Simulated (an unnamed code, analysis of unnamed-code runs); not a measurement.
## Sn_Li (+2) in a 64-atom cell of LiF (Fm-3m)

One charge state (+2) of a substitutional impurity in LiF (Fm-3m), run in a cell of 64 host atoms with 1 Li taken out and 1 Sn put in.

Main program and level: unnamed code; plane-wave PAW DFT, r2SCAN; relaxation and single points of a defect supercell at fixed charge in a uniform background.

**1. Starting point**

The cell holds 64 atoms: 31 Li, 32 F and 1 Sn. Cell: a = 7.979 Å, b = 7.979 Å, c = 7.979 Å, α = 90.0°, β = 90.0°, γ = 90.0°. It derives from LiF (space group Fm-3m). Nearest the centre at fractional (0.500, 0.500, 0.500): Sn57 at 0.00 Å, F31 at 1.99 Å, F61 at 1.99 Å, F53 at 1.99 Å, F63 at 1.99 Å, F62 at 1.99 Å, F46 at 1.99 Å, Li12 at 2.82 Å. The cell carries charge +2.

Structure file:

```xyz
64
Lattice="7.9793 0.0000 0.0000 0.0000 7.9793 0.0000 0.0000 0.0000 7.9793" Properties=species:S:1:pos:R:3 pbc="T T T"
Li    0.0000    0.0000    0.0000
Li    0.0000    1.9948    1.9948
Li    1.9948    0.0000    1.9948
Li    1.9948    1.9948    0.0000
F     0.0000    0.0000    1.9948
F     0.0000    1.9948    0.0000
F     1.9948    0.0000    0.0000
F     1.9948    1.9948    1.9948
Li    0.0000    0.0000    3.9896
Li    0.0000    1.9948    5.9845
Li    1.9948    0.0000    5.9845
Li    1.9948    1.9948    3.9896
F     0.0000    0.0000    5.9845
F     0.0000    1.9948    3.9896
F     1.9948    0.0000    3.9896
F     1.9948    1.9948    5.9845
Li    0.0000    3.9896    0.0000
Li    0.0000    5.9845    1.9948
Li    1.9948    3.9896    1.9948
Li    1.9948    5.9845    0.0000
F     0.0000    3.9896    1.9948
F     0.0000    5.9845    0.0000
F     1.9948    3.9896    0.0000
F     1.9948    5.9845    1.9948
Li    0.0000    3.9896    3.9896
Li    0.0000    5.9845    5.9845
Li    1.9948    3.9896    5.9845
Li    1.9948    5.9845    3.9896
F     0.0000    3.9896    5.9845
F     0.0000    5.9845    3.9896
F     1.9948    3.9896    3.9896
F     1.9948    5.9845    5.9845
Li    3.9896    0.0000    0.0000
Li    3.9896    1.9948    1.9948
Li    5.9845    0.0000    1.9948
Li    5.9845    1.9948    0.0000
F     3.9896    0.0000    1.9948
F     3.9896    1.9948    0.0000
F     5.9845    0.0000    0.0000
F     5.9845    1.9948    1.9948
Li    3.9896    0.0000    3.9896
Li    3.9896    1.9948    5.9845
Li    5.9845    0.0000    5.9845
Li    5.9845    1.9948    3.9896
F     3.9896    0.0000    5.9845
F     3.9896    1.9948    3.9896
F     5.9845    0.0000    3.9896
F     5.9845    1.9948    5.9845
Li    3.9896    3.9896    0.0000
Li    3.9896    5.9845    1.9948
Li    5.9845    3.9896    1.9948
Li    5.9845    5.9845    0.0000
F     3.9896    3.9896    1.9948
F     3.9896    5.9845    0.0000
F     5.9845    3.9896    0.0000
F     5.9845    5.9845    1.9948
Sn    3.9896    3.9896    3.9896
Li    3.9896    5.9845    5.9845
Li    5.9845    3.9896    5.9845
Li    5.9845    5.9845    3.9896
F     3.9896    3.9896    5.9845
F     3.9896    5.9845    3.9896
F     5.9845    3.9896    3.9896
F     5.9845    5.9845    5.9845
```

Known beforehand: the electronic dielectric constant, 2.09, and the static one, 9.00, computed on the host (DFPT, PBEsol, on the r2SCAN cell), and a cell off the functional's own equilibrium shifts the ionic part.

The cell's shortest repeat is 8.0 Å.

Spin is on, and the cell's moment is fixed at 1 μB.

**2. Relaxing the atoms, r2SCAN**

Random displacements of about 0.05 Å break the site symmetry at the start, so that the relaxation can reach a distorted minimum if there is one. Forces are taken at the zone centre alone. The cell holds 2 electrons fewer than the neutral one, with a uniform background that keeps it neutral on the whole. The electron count is odd, so at least one spin is unpaired; this run locks the moment at 1 μB.

The input, qp2_M1.relax_smeared/input.yaml:

```yaml
crystal:
  lattice:
    - [3.98963446, 0.0, 0.0]
    - [0.0, 3.98963446, 0.0]
    - [0.0, 0.0, 3.98963446]
  atoms:
    - { symbol: Li, position: [0.0, 0.0, 0.0] }
    - { symbol: Li, position: [0.0, 0.5, 0.5] }
    - { symbol: Li, position: [0.5, 0.0, 0.5] }
    - { symbol: Li, position: [0.5, 0.5, 0.0] }
    - { symbol: F, position: [0.0, 0.0, 0.5] }
    - { symbol: F, position: [0.0, 0.5, 0.0] }
    - { symbol: F, position: [0.5, 0.0, 0.0] }
    - { symbol: F, position: [0.5, 0.5, 0.5] }
  supercell: [2, 2, 2]
  defects: [{ substitution: { at: 56, symbol: Sn } }]
total_charge: 2
basis:
  ecutwfc: 500
  xc_grid: 2
hamiltonian:
  xc: r2scan
kpoints:
  mp_grid: { grid: [1, 1, 1] }
magnetization:
  spin_polarized: true
  initial_magnetization: 1
  spin_locking: { lock_magnetization: hard }
scf:
  occupations: { method: fermi_dirac, width: 0.01 }
  max_iter: 60
output:
  forces: true
  charged_corrections: { epsilon: 2.09, static_epsilon: 9.0 }
relax:
  f_tol: 0.01
  max_steps: 80
  random_displacement: { amplitude: 0.05, seed: 4719 }
checkpoint:
  write: "../qp2_M1.relax_smeared.run"
  compress: false
  write_wavefunctions: true
  write_every: 100000
```

Command:

```bash
> dft run input.yaml --threads 4 --pin off --max-ram 14131MiB --backend cpu --events-out ev --progress --plain --runs-dir out
```

Numbers of over 12 decimals in the logs are rounded to 6 here.

The log of the run:

```text
[... repeated set-up lines and file paths are left out, and long positions are rounded to six places ...]
Warning: This run holds its total moment fixed (magnetization.spin_locking.lock_magnetization: hard) and mixes its density by anderson or broyden (scf.mixing.algorithm, typed or taken by auto). [...]
Engine: dft, aarch64-unknown-linux-gnu
Pseudopotentials: kind: paw
Pseudopotential: Li, paw, valence charge 3, recommended cutoff 500 eV (meta_gga), Li.paw
Pseudopotential: F, paw, valence charge 7, recommended cutoff 500 eV (meta_gga), F.paw
Pseudopotential: Sn, paw, valence charge 14, recommended cutoff 500 eV (meta_gga), Sn.paw
Functional definition: r2SCAN
  parameter k0 = 0.174
  parameter k1 = 0.065
  parameter a1 = 4.9479
  exchange = r2scan_x(k0 = k0, k1 = k1, a1 = a1)
  correlation = r2scan_c
Crystal: 64 atoms, lattice volume = 508.030 Å³
Basis set: ecut = 500 eV, 12965 PW (Γ), exchange–correlation on 120×120×120 points (8 copies of the dense FFT grid, shifted against one another)
Bands: 229, of which v1, the nominal top of the filled ones, is band 165 counted from 1 (164 counted from 0)
Symmetry: 1 space group operations
k-points: 1
Non-local potential: Li, projectors of the file, l = 0: 3, l = 1: 2, l = 2: 1
Non-local potential: F, projectors of the file, l = 0: 2, l = 1: 2, l = 2: 1
Non-local potential: Sn, projectors of the file, l = 0: 2, l = 1: 2, l = 2: 2, l = 3: 2
PAW form: soft (Blöchl's): semilocal exchange-correlation on the pseudo side does not see the compensation charge
PAW frozen core: F, regenerated for the run's functional (the file was generated under x = pbe(κ = 0.804, μ = 0.219515), c = pbe(β = 0.066725))
PAW frozen core: Sn, regenerated for the run's functional (the file was generated under x = pbe(κ = 0.804, μ = 0.219515), c = pbe(β = 0.066725))
PAW one-centre angular grid: Li, 302 points (default); XC on 327 of its mesh's 2665 points in the sphere
PAW one-centre angular grid: F, 302 points (default); XC on 160 Gauss nodes
PAW one-centre angular grid: Sn, 590 points (default); XC on 249 of its mesh's 2787 points in the sphere
Initial density: superposition of atomic densities (chi_scale 0.1, normalization cell, long waves kept (reshape's long-wave potential 0.58 eV rms))
Starting moments: Σ|m| = 1 μB on 64 of 64 sites
Initial wavefunctions: pseudopotential atomic-orbital guess
Functional: x = r2scan, c = r2scan; τ floored in thin density (d = 2e-4 eV/Å³)
SCF iter   1: F=—  HF=-38416.554543 eV  |F-HF|=—  |Δ(HF+E_count)|=         —  Δρ=3.88e-2 (↑3.38e-2 ↓3.88e-2)  dr2=1.63e1  dr2_τ=2.60e-1  dr2_m=2.11e-1  M=1.000 μB ∫|m|=1.077 μB  β_m=1.20  ethr=3.10e-3  ⟨swp⟩=6.0  Hψ=1906  notcnv=0  defer=80
preconditioner: auto → Resta (q_TF=auto, 2.538 Å⁻¹)  ε∞=2.6  [insulator: Δε(μ)=3.721 eV  Ē_g=20.471 eV  σ=0.010 eV  W_gap=1.00  n_scr=146 (ndim 8)  ℏωp=25.8 eV  f_vac=0.000  D(μ)=0.00/eV (n_scr^D=0)  ε∞_Penn≈2.6]
spin=Collinear: Resta preconditioning applied to the charge; magnetization (m = ρ↑ − ρ↓) channel mixes plain (no charge-response kernel on spin).
SCF iter   2: F=—  HF=-38420.584913 eV  |F-HF|=—  |Δ(HF+E_count)|=    4.03e0  Δρ=2.52e-2 (↑2.52e-2 ↓2.49e-2)  dr2=7.89e0  dr2_τ=7.68e-2  dr2_m=4.85e-3  M=1.000 μB ∫|m|=1.148 μB  β_m=1.20  ethr=3.10e-3  ⟨swp⟩=3.0  Hψ=809  notcnv=0  defer=121  κ⁻¹=1.0e0(r=1)
SCF iter   3: F=—  HF=-38421.585917 eV  |F-HF|=—  |Δ(HF+E_count)|=    1.00e0  Δρ=9.19e-3 (↑8.74e-3 ↓9.19e-3)  dr2=1.03e0  dr2_τ=1.81e-2  dr2_m=1.41e-2  M=1.000 μB ∫|m|=1.146 μB  β_m=1.20  ethr=2.40e-3  ⟨swp⟩=3.0  Hψ=588  notcnv=0  defer=121  κ⁻¹=1.1e-1(r=2)
SCF iter   4: F=—  HF=-38421.717205 eV  |F-HF|=—  |Δ(HF+E_count)|=   1.31e-1  Δρ=3.34e-3 (↑3.34e-3 ↓3.18e-3)  dr2=1.48e-1  dr2_τ=2.47e-3  dr2_m=2.23e-3  M=1.000 μB ∫|m|=1.146 μB  β_m=1.20  ethr=3.12e-4  ⟨swp⟩=3.0  Hψ=748  notcnv=0  defer=121  κ⁻¹=2.1e-2(r=3)
SCF iter   5: F=—  HF=-38421.726909 eV  |F-HF|=—  |Δ(HF+E_count)|=   9.70e-3  Δρ=1.68e-3 (↑1.50e-3 ↓1.68e-3)  dr2=2.85e-2  dr2_τ=4.50e-4  dr2_m=5.78e-4  M=1.000 μB ∫|m|=1.145 μB  β_m=1.20  ethr=4.51e-5  ⟨swp⟩=3.0  Hψ=590  notcnv=0  defer=121  κ⁻¹=3.8e-3(r=4)
SCF iter   6: F=—  HF=-38421.737949 eV  |F-HF|=—  |Δ(HF+E_count)|=   1.10e-2  Δρ=8.11e-4 (↑8.11e-4 ↓7.75e-4)  dr2=5.13e-3  dr2_τ=1.26e-4  dr2_m=3.48e-5  M=1.000 μB ∫|m|=1.146 μB  β_m=1.20  ethr=8.65e-6  ⟨swp⟩=3.0  Hψ=620  notcnv=0  defer=121  κ⁻¹=6.7e-4(r=5)
SCF iter   7: F=—  HF=-38421.742343 eV  |F-HF|=—  |Δ(HF+E_count)|=   4.39e-3  Δρ=3.09e-4 (↑3.05e-4 ↓3.09e-4)  dr2=7.01e-4  dr2_τ=2.13e-5  dr2_m=6.90e-6  M=1.000 μB ∫|m|=1.147 μB  β_m=1.20  ethr=1.56e-6  ⟨swp⟩=2.0  Hψ=707  notcnv=0  defer=121  κ⁻¹=4.4e-5(r=6)
SCF iter   8: F=—  HF=-38421.742713 eV  |F-HF|=—  |Δ(HF+E_count)|=   3.70e-4  Δρ=1.12e-4 (↑1.12e-4 ↓1.11e-4)  dr2=1.19e-4  dr2_τ=3.60e-6  dr2_m=2.60e-6  M=1.000 μB ∫|m|=1.146 μB  β_m=1.20  ethr=2.13e-7  ⟨swp⟩=2.0  Hψ=562  notcnv=0  defer=121  κ⁻¹=1.5e-5(r=7)
SCF iter   9: F=—  HF=-38421.742763 eV  |F-HF|=—  |Δ(HF+E_count)|=   4.98e-5  Δρ=3.05e-5 (↑3.05e-5 ↓2.71e-5)  dr2=6.48e-6  dr2_τ=3.06e-7  dr2_m=4.09e-7  M=1.000 μB ∫|m|=1.146 μB  β_m=1.20  ethr=3.61e-8  ⟨swp⟩=2.0  Hψ=611  notcnv=0  defer=121  κ⁻¹=1.8e-6(r=8)
SCF iter  10: F=—  HF=-38421.742771 eV  |F-HF|=—  |Δ(HF+E_count)|=   8.61e-6  Δρ=1.76e-5 (↑1.74e-5 ↓1.76e-5)  dr2=2.22e-6  dr2_τ=9.54e-8  dr2_m=6.86e-9  M=1.000 μB ∫|m|=1.146 μB  β_m=1.20  ethr=7.60e-10  ⟨swp⟩=4.0  Hψ=1210  notcnv=0  κ⁻¹=1.6e-7(r=8)
SCF iter  11: F=-38421.742775 eV  HF=-38421.742775 eV  |F-HF|=3.32e-7  |Δ(HF+E_count)|=   3.35e-6  Δρ=6.80e-6 (↑6.80e-6 ↓6.04e-6)  dr2=3.67e-7  dr2_τ=1.32e-8  dr2_m=1.27e-8  M=1.000 μB ∫|m|=1.146 μB  ethr=6.75e-10  ⟨swp⟩=3.0  Hψ=1082  notcnv=0
SCF 1 converged in 11 iterations: F = -38421.742775 eV  dr2 = 3.67e-7
  greatest PAW one-centre occupation: 0.999 electrons in one spin orbital (limit 2), on the Li atom at site 57 (counted from 0), in its partial waves of l = 0
relax step   1: F+E_penalty+E_count = -38421.74277488 eV  Δ(F+E_penalty+E_count) = +0.000e0 eV  max|allowed force component| = 2.951e0 eV/Å  Δτ_max = 0.0000 Å  (11 SCF iters, dr2 threshold 2.50e-6 eV, accepted)
[... the SCF cycles and remarks between the steps are left out from here to the last step ...]
relax step   2: F+E_penalty+E_count = -38423.74688148 eV  Δ(F+E_penalty+E_count) = -2.004e0 eV  max|allowed force component| = 9.774e-1 eV/Å  Δτ_max = 0.1021 Å  (7 SCF iters, dr2 threshold 1.00e-4 eV, accepted)
relax step   3: F+E_penalty+E_count = -38424.67661470 eV  Δ(F+E_penalty+E_count) = -9.297e-1 eV  max|allowed force component| = 3.363e-1 eV/Å  Δτ_max = 0.1720 Å  (8 SCF iters, dr2 threshold 5.97e-5 eV, accepted)
[...]
SCF iter   4: F=—  HF=-38424.732590 eV  |F-HF|=—  |Δ(HF+E_count)|=   1.24e-4  Δρ=1.30e-4 (↑1.30e-4 ↓1.20e-4)  dr2=1.26e-4  dr2_τ=5.20e-6  dr2_m=1.63e-6  M=1.000 μB ∫|m|=1.158 μB  β_m=1.20  ethr=3.54e-7  ⟨swp⟩=2.0  Hψ=609  notcnv=0  defer=121  κ⁻¹=2.9e-3(r=3)
SCF iter   5: F=—  HF=-38424.732681 eV  |F-HF|=—  |Δ(HF+E_count)|=   9.11e-5  Δρ=6.99e-5 (↑6.74e-5 ↓6.99e-5)  dr2=4.83e-5  dr2_τ=1.68e-6  dr2_m=4.90e-7  M=1.000 μB ∫|m|=1.158 μB  β_m=1.20  ethr=3.83e-8  ⟨swp⟩=2.0  Hψ=506  notcnv=0  defer=121  κ⁻¹=6.2e-4(r=4)
SCF iter   6: F=—  HF=-38424.732566 eV  |F-HF|=—  |Δ(HF+E_count)|=   1.15e-4  Δρ=2.13e-5 (↑2.05e-5 ↓2.13e-5)  dr2=4.84e-6  dr2_τ=1.11e-7  dr2_m=2.73e-8  M=1.000 μB ∫|m|=1.158 μB  β_m=1.20  ethr=1.47e-8  ⟨swp⟩=2.0  Hψ=588  notcnv=0  defer=121  κ⁻¹=6.1e-5(r=5)
SCF iter   7: F=—  HF=-38424.732567 eV  |F-HF|=—  |Δ(HF+E_count)|=   1.54e-6  Δρ=1.06e-5 (↑1.06e-5 ↓1.05e-5)  dr2=8.05e-7  dr2_τ=1.98e-8  dr2_m=8.86e-9  M=1.000 μB ∫|m|=1.158 μB  β_m=1.20  ethr=1.47e-9  ⟨swp⟩=2.0  Hψ=569  notcnv=0  defer=121  κ⁻¹=1.5e-5(r=6)
SCF iter   8: F=—  HF=-38424.732567 eV  |F-HF|=—  |Δ(HF+E_count)|=   1.12e-7  Δρ=5.77e-6 (↑5.56e-6 ↓5.77e-6)  dr2=2.26e-7  dr2_τ=8.34e-9  dr2_m=8.65e-10  M=1.000 μB ∫|m|=1.158 μB  β_m=1.20  ethr=2.45e-10  ⟨swp⟩=2.0  Hψ=447  notcnv=0  defer=121  κ⁻¹=3.0e-6(r=7)
SCF iter   9: F=-38424.732567 eV  HF=-38424.732567 eV  |F-HF|=2.57e-8  |Δ(HF+E_count)|=   8.49e-9  Δρ=1.45e-6 (↑1.40e-6 ↓1.45e-6)  dr2=1.97e-8  dr2_τ=8.35e-10  dr2_m=2.07e-10  M=1.000 μB ∫|m|=1.158 μB  ethr=3.04e-11  ⟨swp⟩=3.5  Hψ=1151  notcnv=0
SCF 5 converged in 9 iterations: F = -38424.732567 eV  dr2 = 1.97e-8
relax step   5: F+E_penalty+E_count = -38424.73256710 eV  Δ(F+E_penalty+E_count) = -1.007e-3 eV  max|allowed force component| = 3.042e-3 eV/Å  Δτ_max = 0.0192 Å  (9 SCF iters, accepted)
NSCF: frozen V_eff on 1 k-points
the band table was solved once a step of the walk had ended and its energy, with any forces and stress, was formed, with the checks that follow a solve (1943 applications of the Hamiltonian). They found nothing against the state; [...]
iter 1 solved again at ethr=6.00e-12 eV; its pass at ethr=3.10e-3 eV (dr2=1.97e-8 eV) is discarded
SCF iter   1: F=—  HF=-38424.732567 eV  |F-HF|=—  |Δ(HF+E_count)|=         —  Δρ=1.45e-6 (↑1.40e-6 ↓1.45e-6)  dr2=1.97e-8  dr2_τ=8.35e-10  dr2_m=2.07e-10  M=1.000 μB ∫|m|=1.158 μB  β_m=1.20  ethr=6.00e-12  ⟨swp⟩=1.0  Hψ=1276  notcnv=0
SCF iter   2: F=-38424.732567 eV  HF=-38424.732567 eV  |F-HF|=1.37e-8  |Δ(HF+E_count)|=   1.37e-8  Δρ=1.04e-6 (↑1.02e-6 ↓1.04e-6)  dr2=1.17e-8  dr2_τ=4.40e-10  dr2_m=9.51e-12  M=1.000 μB ∫|m|=1.158 μB  ethr=6.00e-12  ⟨swp⟩=2.0  Hψ=795  notcnv=0
SCF 6 converged in 2 iterations: F = -38424.732567 eV  dr2 = 1.17e-8
NSCF: frozen V_eff on 1 k-points
the band table was solved once a step of the walk had ended and its energy, with any forces and stress, was formed, with the checks that follow a solve (1498 applications of the Hamiltonian). They found nothing against the state; [...]
SCF converged after 2 iterations
Stability not checked: this state was not tested for a lower state beside it, because the mixer in use, unlike msr1, does not test its closes by its own steps (another_mixer; see scf.mixing.algorithm and scf.lower_state_search)
Magnetization: 1.0000 μB (165.0000 up, 164.0000 down)
Absolute magnetization: 1.0798 μB (∫|ρ↑−ρ↓|, with the PAW one-centre terms)
Spin contamination: 0.0014 ħ² per cell (⟨S²⟩ above its minimum at these occupations)
Per-site moments (μB) at R_I (Å): [(1.7185455371777462e-5, 0.824406), (3.203103312517119e-5, 0.812801), (3.2453281797453654e-5, 0.812836), [... 61 left out ...]
Free energy (F): -38424.732567 eV
Harris-Foulkes:  -38424.732567 eV  (|F-HF|=1.37e-8)
Internal energy: -38424.732567 eV  (E = F + TS)
E sigma→0 (E₀):  -38424.732567 eV
Fermi energy:    5.763839 (↑ 7.885674, ↓ 3.748891) eV
--- Per-component energies (eV) ---
  E_band       = -3962.550562
  E_kinetic    = 7596.636504
  E_local      = -20969.544697  (includes V_loc(G=0)·N_el)
  E_nonlocal   = 1270.098529
  E_hartree    = 7627.314325
  E_xc         = -3266.546101
  E_vxc        = -4333.642024  (∫ρ·V_xc dr)
  E_paw        = -11343.255295  (= ΣΔE_a)
  E_vpaw       = -3092.973670  (= ΣTr[D̂ρ^β])
  E_aug_tail   = 0.033004  (compensation charges beyond the density's cutoff)
  E_vtau       = 312.213199  (kinetic-family band-sum trace: ∫τ·v_τ [+ j·A + Jᵃ·Aᵃ] dr)
  E_ewald      = -19339.199627
  E_core_change = -0.269209  (= ΣΔE_core)
  E_smearing   = -0.000000  (= −TS)
  E_closure    = 0.000000  (closes the sum)
  E_deformation_potential = 33.117469  (in the stress; not in F)
  Σ components = -38424.732567   (vs F -38424.732567, Δ=0.00e0)
--- Forces (eV/Å), atoms counted from 1 ---
  atom   1  Li     0.00007629     0.00000676     0.00025424
  atom   2  Li    -0.00011593    -0.00022128    -0.00046475
  [... 9 atoms left out ...]
  atom  12  Li     0.00023472    -0.00085074    -0.00062171
  [... 18 atoms left out ...]
  atom  31  F      0.00039166     0.00023845    -0.00115990
  [... 2 atoms left out ...]
  atom  34  Li     0.00004835    -0.00118676     0.00041549
  [... 7 atoms left out ...]
  atom  42  Li     0.00016553    -0.00033131     0.00113922
  [... 3 atoms left out ...]
  atom  46  F      0.00022880    -0.00050899    -0.00112502
  [... 6 atoms left out ...]
  atom  53  F     -0.00057005     0.00035413     0.00254643
  [... 3 atoms left out ...]
  atom  57  Sn     0.00002010     0.00008785     0.00093557
  [... 3 atoms left out ...]
  atom  61  F     -0.00034601    -0.00012604     0.00307474
  atom  62  F     -0.00023085     0.00068743    -0.00109176
  atom  63  F      0.00093938     0.00006373    -0.00047947
  [... 1 atom left out ...]
  max |Σ_I F_I| component: 5.45e-3 eV/Å
--- Charged-cell corrections in eV (Makov–Payne, q = +2.000 e, ε = 9.000) ---
  F (periodic)     = -38424.732567  (uncorrected; the corrections below are reported, never added to it)
  E_corr1          = +1.137840  (monopole, q²α_M/2εL)
  F Makov-Payne    = -38423.594727  (F + E_corr1; no measured alignment; for a localised charge, not one spread in a band: unchecked)
  no potential alignment in this run, which stands beside a crystal: run the host's input off dft write-host-input, and read the two finished runs by dft place-levels (neither reads a slab, a wire or a sheet, whose cell leaves a vacuum)
--- Band table (eV) ---
  k-point 0 ↑: bands = ["-40.4990", "-40.4759", "-40.4758", "-40.4727", [... 221 left out ...] "19.7990", "19.9941", "20.0578", "20.0579"]
  k-point 0 ↓: bands = ["-40.4969", "-40.4736", "-40.4733", "-40.4722", [... 221 left out ...] "19.8049", "20.0353", "20.1494", "20.1494"]
--- Relaxed structure (5 steps of the walk, 5 accepted, 0 SCFs on fresh bases) ---
  F+E_penalty+E_count = -38424.73256710 eV   max|allowed force component| = 3.042e-3 eV/Å
  atoms:
    - { symbol: Li, position: [0.000548, -0.000199, 2.320312263382786e-5] }
    - { symbol: Li, position: [0.000468, 0.246792, 0.246982] }
    [... 9 atoms left out ...]
    - { symbol: Li, position: [0.232654, 0.232165, 0.500114] }
    [... 18 atoms left out ...]
    - { symbol: F, position: [0.236874, 0.499696, 0.500426] }
    [... 2 atoms left out ...]
    - { symbol: Li, position: [0.500552, 0.232181, 0.231941] }
    [... 7 atoms left out ...]
    - { symbol: Li, position: [0.500544, 0.232121, 0.767415] }
    [... 3 atoms left out ...]
    - { symbol: F, position: [0.500712, 0.236666, 0.500418] }
    [... 6 atoms left out ...]
    - { symbol: F, position: [0.500760, 0.499683, 0.235926] }
    [... 3 atoms left out ...]
    - { symbol: Sn, position: [0.500239, 0.499955, 0.499360] }
    [... 3 atoms left out ...]
    - { symbol: F, position: [0.500748, 0.499721, 0.762556] }
    - { symbol: F, position: [0.500733, 0.763285, 0.500414] }
    - { symbol: F, position: [0.763503, 0.499704, 0.500370] }
    [... 1 atom left out ...]
```

The job ended after 69 s (4 threads of Arm Neoverse V2, shared host; peak memory 1.3 GiB).

Step by step:

| step | energy less that of the first step (eV) | largest force component (eV/Å) |
| --- | --- | --- |
| 1 | 0.0000 | 2.9507 |
| 2 | -2.0041 | 0.9774 |
| 3 | -2.9338 | 0.3363 |
| 4 | -2.9888 | 0.0398 |
| 5 | -2.9898 | 0.0030 |

The atoms that moved most (Å, from the sites as typed, ahead of the random displacement, the mean shift of all atoms taken out):

| atom | dx | dy | dz | length |
| --- | --- | --- | --- | --- |
| Li19 | -0.142 | 0.000 | -0.143 | 0.202 |
| Li50 | 0.001 | 0.142 | -0.143 | 0.202 |
| Li34 | 0.000 | -0.141 | -0.143 | 0.201 |
| Li51 | 0.141 | 0.000 | -0.143 | 0.201 |
| Li28 | -0.142 | 0.142 | 0.001 | 0.201 |
| Li12 | -0.142 | -0.141 | 0.002 | 0.200 |
| Li60 | 0.141 | 0.142 | 0.001 | 0.200 |
| Li27 | -0.142 | 0.000 | 0.140 | 0.199 |

The largest force component ends at 0.0030 eV/Å, within the tolerance of 0.01 eV/Å. The energy fell by 2.99 eV, counted from the randomly displaced start.

Neighbours of Sn57 at the end:

```
atom  distance (Å)
 F61         2.100
 F63         2.101
 F46         2.101
 F62         2.101
 F31         2.101
 F53         2.102
Li19         3.018
Li50         3.019
Li34         3.020
Li28         3.020
Li51         3.020
Li12         3.021
Li60         3.022
Li27         3.022
Li44         3.023
Li58         3.023
```

(Part 1 of 2 ends here.)

[Logs are printed without paths, hosts, clocks, repeated set-up lines and the standing remarks that a program may print on its own settings, such as how far it seeks lower states.]

[Hosts, paths, dates, database ids (printed as entryN), source tags and the programs' standing remarks are cut or masked in the printed files.]

[A defect's name tells the site on which it was built; relaxed atoms can leave that site.]

[For some hosts the program warned that the k-mesh of the response run may be too coarse for force constants and the static dielectric constant; such warnings are not shown here.]
